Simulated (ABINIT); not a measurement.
# Beyond one shot: TlBr (Pm-3m)

Aim: iterate the self-energy on TlBr (Pm-3m) and follow the gap from cycle to cycle.

Program: ABINIT 10.8.3. Level of theory: PBE and many-body steps on it, plane waves. Results are calculated unless marked as measured.

## (1) Starting point

The structure is cubic, space group Pm-3m (No. 221). Conventional cell: a = 3.980 Å, b = 3.980 Å, c = 3.980 Å, α = 90.00°, β = 90.00°, γ = 90.00°. Nearest to Tl lie 8 Br at 3.45 Å. Nearest to Br lie 8 Tl at 3.45 Å. Farther neighbours and most contacts between anions are not listed.

The cell and positions come from the Crystallography Open Database and are kept as given unless a step says otherwise. Spin-orbit coupling is left out unless a step names it.

## (2) Empty states on the mesh, 2×2×2 mesh, 48 bands

This step: ABINIT 10.8.3; DFT, PBE, plane waves, norm-conserving pseudopotentials.

The sums over transitions need many empty states on a uniform mesh; this step solves for them.

Contents of run.abi:

```
acell 3*1.0 Angstrom
rprim 
  3.980000000000 0.000000000000 0.000000000000
  0.000000000000 3.980000000000 0.000000000000
  0.000000000000 0.000000000000 3.980000000000
ntypat 2
znucl 81 35
natom 2
typat 1 2
xred 
  0.000000000000 0.000000000000 0.000000000000
  0.500000000000 0.500000000000 0.500000000000
pp_dirpath "pseudos"
pseudos "Tl.upf, Br.upf"
ecut 34
ngkpt 2 2 2
nshiftk 1
shiftk 0 0 0
kptopt 1
chksymbreak 0
iscf -2
irdden 1
istwfk *1
nband 48
nbdbuf 4
tolwfr 1e-09
nstep 60
prtvol 0
indata_prefix "in"
outdata_prefix "out"
tmpdata_prefix "tmp"
```

Launch:

```
$ OMP_NUM_THREADS=1 mpirun -n 4 abinit run.abi > log
```

Numbers of over 12 decimals in the logs are rounded to 6 here.

The log of the run:

```text
.Version 10.8.3 of ABINIT. v10.8.2 released Aug 2026.

 Symmetries : space group Pm -3 m (#221); Bravais cP (primitive cubic)
[... echo of the input left out ...]
== DATASET  1 ==================================================================
-   mpi_nproc: 4, omp_nthreads: 1 (-1 if OMP is not activated)

--- !DatasetInfo
iteration_state: {dtset: 1, }
dimensions: {natom: 2, nkpt: 4, mband: 48, nsppol: 1, nspinor: 1, nspden: 1, mpw: 4068, }
cutoff_energies: {ecut:  34.0, pawecutdg:  -1.0, }
[...]
0.72642    0.89182    0.89182    0.89182    0.91404    1.01909    1.01909    1.01909
   1.08437    1.21678    1.21678    1.25198    1.25198    1.25198    1.38425    1.38435
 prteigrs : prtvol=0 or 1, do not print more k-points.

== END DATASET(S) ==============================================================
================================================================================

 -outvars: echo values of variables after computation  --------
            nband          48
             nkpt           4
          spgroup         221
 [... the other variables as echoed above ...]

 Calculation completed.
```

Elapsed: 7.6 s, on 4 MPI ranks of Intel Xeon Platinum 8488C (Sapphire Rapids), shared host; peak memory 0.3 GiB; 29 s of CPU time.

Numbers from this step:

| Property | Result |
| --- | --- |
| gap | 1.863 eV |
| k of the valence top | 0.5, 0, 0 |
| k of the conduction bottom | 0.5, 0, 0 |
| least direct gap | 1.863 eV |
| k points computed | 4 |
| lowest point of the top converged band, above the valence top | 24.27 eV |

On this mesh the gap is 1.863 eV.

The density comes from a self-consistent run that is not shown.

## (3) Screening, 2×2×2 mesh, 44 bands, screening to 87.1 eV

The RPA dielectric matrix is built and inverted for each q.

This step: RPA screening on PBE, plane waves, norm-conserving pseudopotentials.

run.abi, as its differences from that of step 2:

```diff
@@ -20,10 +20,11 @@
 chksymbreak 0
-iscf -2
-irdden 1
 istwfk *1
-nband 48
-nbdbuf 4
-tolwfr 1e-09
-nstep 60
-prtvol 0
+occopt 1
+irdwfk 1
+optdriver 3
+nband 44
+ecuteps 3.2
+inclvkb 2
+awtr 1
+symchi 1
 indata_prefix "in"
```

The log of the run:

```text
.Version 10.8.3 of ABINIT. v10.8.2 released Aug 2026.

 Symmetries : space group Pm -3 m (#221); Bravais cP (primitive cubic)
[... echo of the input left out ...]
== DATASET  1 ==================================================================
-   mpi_nproc: 4, omp_nthreads: 1 (-1 if OMP is not activated)

--- !DatasetInfo
iteration_state: {dtset: 1, }
dimensions: {natom: 2, nkpt: 4, mband: 44, nsppol: 1, nspinor: 1, nspden: 1, mpw: 4068, }
cutoff_energies: {ecut:  34.0, pawecutdg:  -1.0, }
electrons: {nelect:   3.80000000E+01, charge:   0.00000000E+00, occopt:   1.00000000E+00, tsmear:   1.00000000E-02, }

 SCREENING: Calculation of the susceptibility and dielectric matrices

 Based on a program developped by R.W. Godby, V. Olevano, G. Onida, and L. Reining.
 Incorporated in ABINIT by V. Olevano, G.-M. Rignanese, and M. Torrent.
.Using double precision arithmetic ; gwpc =  8

[... cell and pseudopotentials left out ...]
--------------------------------------------------------------------------------

 ==== K-mesh for the wavefunctions ====
 Number of points in the irreducible wedge :     4
[... list of points left out ...]
 Together with 48 symmetry operations and time-reversal symmetry
 yields     8 points in the full Brillouin Zone.

 ==== Q-mesh for the screening function ====
 Number of points in the irreducible wedge :     4
[... list of points left out ...]
 Together with 48 symmetry operations and time-reversal symmetry
 yields     8 points in the full Brillouin Zone.

 setmesh: FFT mesh size selected  =    25x   25x   25
          total number of points  =        15625

 vcoul_init : cutoff-mode = AUXILIARY_FUNCTION
 q-points for optical limit:   1
     1)      0.000010    0.000020    0.000030

- screening: taking advantage of time-reversal symmetry
- Maximum band index for partially occupied states nbvw = 19
- Remaining bands to be divided among processors   nbcw = 25
- Number of bands treated by each node ~6

 Number of electrons calculated from density =   38.0000; Expected =   38.0000
 average of density, n =  0.089318
 r_s =    1.3878
 omega_plasma =   28.8287 [eV]

 calculating chi0 at frequencies [eV] :
  1    0.000000E+00    0.000000E+00
  2    0.000000E+00    2.882866E+01

--------------------------------------------------------------------------------
  q-point number  1        q = ( 0.000000, 0.000000, 0.000000) [r.l.u.]
--------------------------------------------------------------------------------
[... chi0 elements left out ...]
 For q-point:  0.000010 0.000020 0.000030
  dielectric constant =  15.9406
  dielectric constant without local fields =  17.9053

  Average fulfillment of the sum rule on Im[epsilon] for q-point    1 :     25.93  [%]
[... wings left out ...]
  q-point number  2        q = ( 0.500000, 0.000000, 0.000000) [r.l.u.]
--------------------------------------------------------------------------------
[... chi0 elements left out ...]
  Average fulfillment of the sum rule on Im[epsilon] for q-point    2 :     35.87  [%]

 [... 2 further q-points ...]
```

Wall time 4.4 s (4 MPI ranks); peak memory 0.41 GiB.

This step gave:

| Item | Value |
| --- | --- |
| ε∞ with local fields, on this mesh, along the program's q direction | 15.94 |
| the same without local fields | 17.91 |
| plasma frequency | 28.83 eV |
| plane waves in the screening matrix | 123 |

Local fields lower ε∞ by 11 %. On a Γ-centred mesh this coarse the value itself is usually too large, while a short band sum pulls it down.

## (4) G0W0

The self-energy is evaluated for the states that the input lists, and the levels follow from it, in one-shot runs by the linearised quasiparticle equation.

This step: G0W0 on PBE, plane waves, norm-conserving pseudopotentials.

run.abi, as its differences from that of step 3:

```diff
@@ -23,8 +23,17 @@
 irdwfk 1
-optdriver 3
+optdriver 4
 nband 44
+gwcalctyp 0
+ecutsigx 34
+symsigma 1
+nkptgw 2
+kptgw 
+  0.5000000000 0.0000000000 0.0000000000
+  0.0000000000 0.0000000000 0.0000000000
+bdgw 
+  17 22
+  17 21
 ecuteps 3.2
-inclvkb 2
-awtr 1
-symchi 1
+irdscr 1
+ppmodel 1
 indata_prefix "in"
```

The log of the run:

```text
.Version 10.8.3 of ABINIT. v10.8.2 released Aug 2026.

 Symmetries : space group Pm -3 m (#221); Bravais cP (primitive cubic)
[... echo of the input left out ...]
== DATASET  1 ==================================================================
-   mpi_nproc: 4, omp_nthreads: 1 (-1 if OMP is not activated)

--- !DatasetInfo
iteration_state: {dtset: 1, }
dimensions: {natom: 2, nkpt: 4, mband: 44, nsppol: 1, nspinor: 1, nspden: 1, mpw: 4068, }
cutoff_energies: {ecut:  34.0, pawecutdg:  -1.0, }
electrons: {nelect:   3.80000000E+01, charge:   0.00000000E+00, occopt:   1.00000000E+00, tsmear:   1.00000000E-02, }

 SIGMA: Calculation of the GW corrections

 Based on a program developped by R.W. Godby, V. Olevano, G. Onida, and L. Reining.
 Incorporated in ABINIT by V. Olevano, G.-M. Rignanese, and M. Torrent.
.Using double precision arithmetic ; gwpc =  8

[... cell and pseudopotentials left out ...]
--------------------------------------------------------------------------------

 ==== K-mesh for the wavefunctions ====
 Number of points in the irreducible wedge :     4
[... list of points left out ...]
 Together with 48 symmetry operations and time-reversal symmetry
 yields     8 points in the full Brillouin Zone.

 ==== Q-mesh for screening function ====
 Number of points in the irreducible wedge :     4
[... list of points left out ...]
 Together with 48 symmetry operations and time-reversal symmetry
 yields     8 points in the full Brillouin Zone.

 vcoul_init : cutoff-mode = AUXILIARY_FUNCTION
 q-points for optical limit:   1
     1)      0.000010    0.000020    0.000030
 setmesh: FFT mesh size selected  =    40x   40x   40
          total number of points  =        64000

 Number of electrons calculated from density =   38.0000; Expected =   38.0000
 average of density, n =  0.089318
 r_s =    1.3878
 omega_plasma =   28.8287 [eV]

 === KS Band Gaps ===
  >>>> For spin  1
   Minimum direct gap =   1.8625 [eV], located at k-point      :   0.5000  0.0000  0.0000
   Fundamental gap    =   1.8625 [eV], Top of valence bands at :   0.5000  0.0000  0.0000
                                       Bottom of conduction at :   0.5000  0.0000  0.0000
 SIGMA fundamental parameters:
 PLASMON POLE MODEL  1
 number of plane-waves for SigmaX                 3959
 number of plane-waves for SigmaC and W            123
 number of plane-waves for wavefunctions          3959
 number of bands                                    44
 number of independent spin polarizations            1
 number of spinorial components                      1
 number of k-points in IBZ                           4
 number of q-points in IBZ                           4
 number of symmetry operations                      48
 number of k-points in BZ                            8
 number of q-points in BZ                            8
 number of frequencies for dSigma/dE                 9
 frequency step for dSigma/dE [eV]                0.25
 number of omega for Sigma on real axis              0
 max omega for Sigma on real axis  [eV]           0.00
 zcut for avoiding poles [eV]                     0.10

 EPSILON^-1 parameters (SCR file):
 dimension of the eps^-1 matrix on file            123
 dimension of the eps^-1 matrix used               123
 number of plane-waves for wavefunctions          3959
 number of bands                                    44
 number of q-points in IBZ                           4
 number of frequencies                               2
 number of real frequencies                          1
 number of imag frequencies                          1

 matrix elements of self-energy operator (all in [eV])

 Perturbative Calculation

--- !SelfEnergy_ee
iteration_state: {dtset: 1, }
kpoint     : [   0.500,    0.000,    0.000, ]
spin       : 1
KS_gap     :    1.862
QP_gap     :    2.984
Delta_QP_KS:    1.122
data: !SigmaeeData |
     Band     E0 <VxcDFT>   SigX SigC(E0)      Z dSigC/dE  Sig(E)    E-E0       E
       17   3.024 -14.834 -19.890   3.730   0.790  -0.265 -15.882  -1.048   1.976
       18   3.024 -14.834 -19.890   3.730   0.790  -0.265 -15.882  -1.048   1.976
       19   3.826 -14.973 -18.436   2.728   0.804  -0.244 -15.564  -0.591   3.235
       20   5.688  -9.352  -5.578  -3.130   0.825  -0.212  -8.821   0.530   6.219
       21   9.598  -9.956  -5.281  -3.321   0.821  -0.217  -8.843   1.113  10.710
       22   9.598  -9.956  -5.281  -3.321   0.821  -0.217  -8.843   1.113  10.710

--- !SelfEnergy_ee
iteration_state: {dtset: 1, }
kpoint     : [   0.000,    0.000,    0.000, ]
spin       : 1
KS_gap     :    8.321
QP_gap     :    9.908
Delta_QP_KS:    1.587
data: !SigmaeeData |
     Band     E0 <VxcDFT>   SigX SigC(E0)      Z dSigC/dE  Sig(E)    E-E0       E
       17   2.525 -13.926 -18.837   3.653   0.788  -0.269 -14.918  -0.992   1.533
       18   2.525 -13.926 -18.837   3.653   0.788  -0.269 -14.918  -0.992   1.533
       19   2.525 -13.926 -18.837   3.653   0.788  -0.269 -14.918  -0.992   1.533
       20  10.846  -8.430  -3.895  -3.807   0.818  -0.222  -7.834   0.596  11.441
       21  10.846  -8.430  -3.895  -3.807   0.818  -0.222  -7.834   0.596  11.441

== END DATASET(S) ==============================================================
================================================================================

 -outvars: echo values of variables after computation  --------
           etotal      0.0000000000E+00
            nband          44
             nkpt           4
          spgroup         221
 [... the other variables as echoed above ...]

 Calculation completed.
```

The job ended after 4 s (4 MPI ranks; peak memory 0.55 GiB).

Numbers from this step:

| Quantity | Value |
| --- | --- |
| G0W0 gap on the points computed | 2.984 eV |
| starting gap on the mesh | 1.863 eV |
| k of the valence top | 0.5, 0, 0 |
| k of the conduction bottom | 0.5, 0, 0 |
| Z at the valence top | 0.804 |
| Z at the conduction bottom | 0.825 |
| least direct G0W0 gap on the computed points | 2.984 eV |

The gap on the mesh goes from 1.86 eV to 2.98 eV, a correction of +1.12 eV.

## (5) QSGW, cycle 1

This step: QSGW on PBE, plane waves, norm-conserving pseudopotentials.

run.abi, as its differences from that of step 4:

```diff
@@ -25,12 +25,16 @@
 nband 44
-gwcalctyp 0
+gwcalctyp 28
 ecutsigx 34
-symsigma 1
-nkptgw 2
+symsigma 0
+nkptgw 4
 kptgw 
+  0.0000000000 0.0000000000 0.0000000000
   0.5000000000 0.0000000000 0.0000000000
-  0.0000000000 0.0000000000 0.0000000000
+  0.5000000000 0.5000000000 0.0000000000
+  0.5000000000 0.5000000000 0.5000000000
 bdgw 
-  17 22
-  17 21
+  16 31
+  16 31
+  16 31
+  16 31
 ecuteps 3.2
@@ -38,2 +42,3 @@
 ppmodel 1
+rhoqpmix 0.3
 indata_prefix "in"
```

The log of the run:

```text
.Version 10.8.3 of ABINIT. v10.8.2 released Aug 2026.

 Symmetries : space group Pm -3 m (#221); Bravais cP (primitive cubic)
[... echo of the input left out ...]
== DATASET  1 ==================================================================
-   mpi_nproc: 4, omp_nthreads: 1 (-1 if OMP is not activated)

--- !DatasetInfo
iteration_state: {dtset: 1, }
dimensions: {natom: 2, nkpt: 4, mband: 44, nsppol: 1, nspinor: 1, nspden: 1, mpw: 4068, }
cutoff_energies: {ecut:  34.0, pawecutdg:  -1.0, }
electrons: {nelect:   3.80000000E+01, charge:   0.00000000E+00, occopt:   1.00000000E+00, tsmear:   1.00000000E-02, }

 SIGMA: Calculation of the GW corrections

 Based on a program developped by R.W. Godby, V. Olevano, G. Onida, and L. Reining.
 Incorporated in ABINIT by V. Olevano, G.-M. Rignanese, and M. Torrent.
.Using double precision arithmetic ; gwpc =  8

[... cell and pseudopotentials left out ...]
--------------------------------------------------------------------------------

 ==== K-mesh for the wavefunctions ====
 Number of points in the irreducible wedge :     4
[... list of points left out ...]
 Together with 48 symmetry operations and time-reversal symmetry
 yields     8 points in the full Brillouin Zone.

 ==== Q-mesh for screening function ====
 Number of points in the irreducible wedge :     4
[... list of points left out ...]
 Together with 48 symmetry operations and time-reversal symmetry
 yields     8 points in the full Brillouin Zone.

 vcoul_init : cutoff-mode = AUXILIARY_FUNCTION
 q-points for optical limit:   1
     1)      0.000010    0.000020    0.000030
 setmesh: FFT mesh size selected  =    40x   40x   40
          total number of points  =        64000

 Number of electrons calculated from density =   38.0000; Expected =   38.0000
[...]
--- !SelfEnergy_ee
iteration_state: {dtset: 1, }
kpoint     : [   0.500,    0.500,    0.000, ]
spin       : 1
KS_gap     :    5.591
QP_gap     :    7.584
Delta_QP_KS:    1.994
data: !SigmaeeData |
     Band     E_DFT   <VxcDFT>   E(N-1)  <Hhartree>   SigX  SigC[E(N-1)]    Z     dSigC/dE  Sig[E(N)]  DeltaE  E(N)_pert E(N)_diago
[...]
--- !SelfEnergy_ee
iteration_state: {dtset: 1, }
kpoint     : [   0.500,    0.500,    0.500, ]
spin       : 1
KS_gap     :    4.067
QP_gap     :    6.137
Delta_QP_KS:    2.070
data: !SigmaeeData |
     Band     E_DFT   <VxcDFT>   E(N-1)  <Hhartree>   SigX  SigC[E(N-1)]    Z     dSigC/dE  Sig[E(N)]  DeltaE  E(N)_pert E(N)_diago
[...]
30    21.135   -12.097    21.135    33.232    -5.017    -4.319     1.000     0.000    -9.336     2.760    23.895    23.910
       31    21.135   -12.097    21.135    33.232    -5.017    -4.306     1.000     0.000    -9.323     2.774    23.909    23.914

 New Fermi energy :        1.735876E-01 Ha ,    4.723558E+00 eV

 === QP Band Gaps ===
  >>>> For spin  1
   Minimum direct gap =   3.2098 [eV], located at k-point      :   0.5000  0.0000  0.0000
   Fundamental gap    =   3.2098 [eV], Top of valence bands at :   0.5000  0.0000  0.0000
                                       Bottom of conduction at :   0.5000  0.0000  0.0000

 writing QP data on file : out_QPS

 Convergence of QP corrections
 >>>>> For spin  1 <<<<<
.  kptgw no:  1; Maximum DeltaE = (  -9.338   0.083) for band index: 12
.  kptgw no:  2; Maximum DeltaE = (   2.001   0.006) for band index: 12
.  kptgw no:  3; Maximum DeltaE = (   0.490  -0.031) for band index: 14
.  kptgw no:  4; Maximum DeltaE = (   2.626   0.000) for band index: 13

== END DATASET(S) ==============================================================
================================================================================

 -outvars: echo values of variables after computation  --------
           etotal      0.0000000000E+00
            nband          44
             nkpt           4
          spgroup         221
 [... the other variables as echoed above ...]

 Calculation completed.
```

Elapsed: 8.8 s, on 4 MPI ranks; peak memory 0.84 GiB.

This step gave:

```yaml
quasiparticle_gap_on_the_mesh: 3.209 eV
gap_of_the_density_functional_on_the_mesh: 1.863 eV
k_of_the_valence_top: 0.5, 0, 0
k_of_the_conduction_bottom: 0.5, 0, 0
z_at_the_valence_top: 1
z_at_the_conduction_bottom: 1
least_direct_quasiparticle_gap_on_the_computed_points: 3.209 eV
```

Against G0W0 in ABINIT (2×2×2 mesh, 44 bands, screening to 87.1 eV, Godby-Needs plasmon pole), the gap moves by +0.225 eV.

[end of part 1 of 4]

[Paths, hosts, dates, memory and timing lines, banners, echoed tables and standing remarks are left out of the program output.]

[Logs are printed without paths, hosts, clocks, repeated set-up lines and the standing remarks that a program may print on its own settings, such as how far it seeks lower states.]

[Runs of the session that timed out or met a known fault of the program may be left out.]

[Hosts, paths, dates, database ids (printed as entryN), source tags and the programs' standing remarks are cut or masked in the printed files.]

[G0W0 gaps are taken among the corrected bands and points alone; a level outside them can change the order at an edge.]

[Where the unnamed code stands beside ABINIT at settings called matched, ABINIT's density can come from a denser mesh and the files from another edition; pairs whose starting gaps differed by over 0.03 eV were left out, so agreement reads better than it is.]
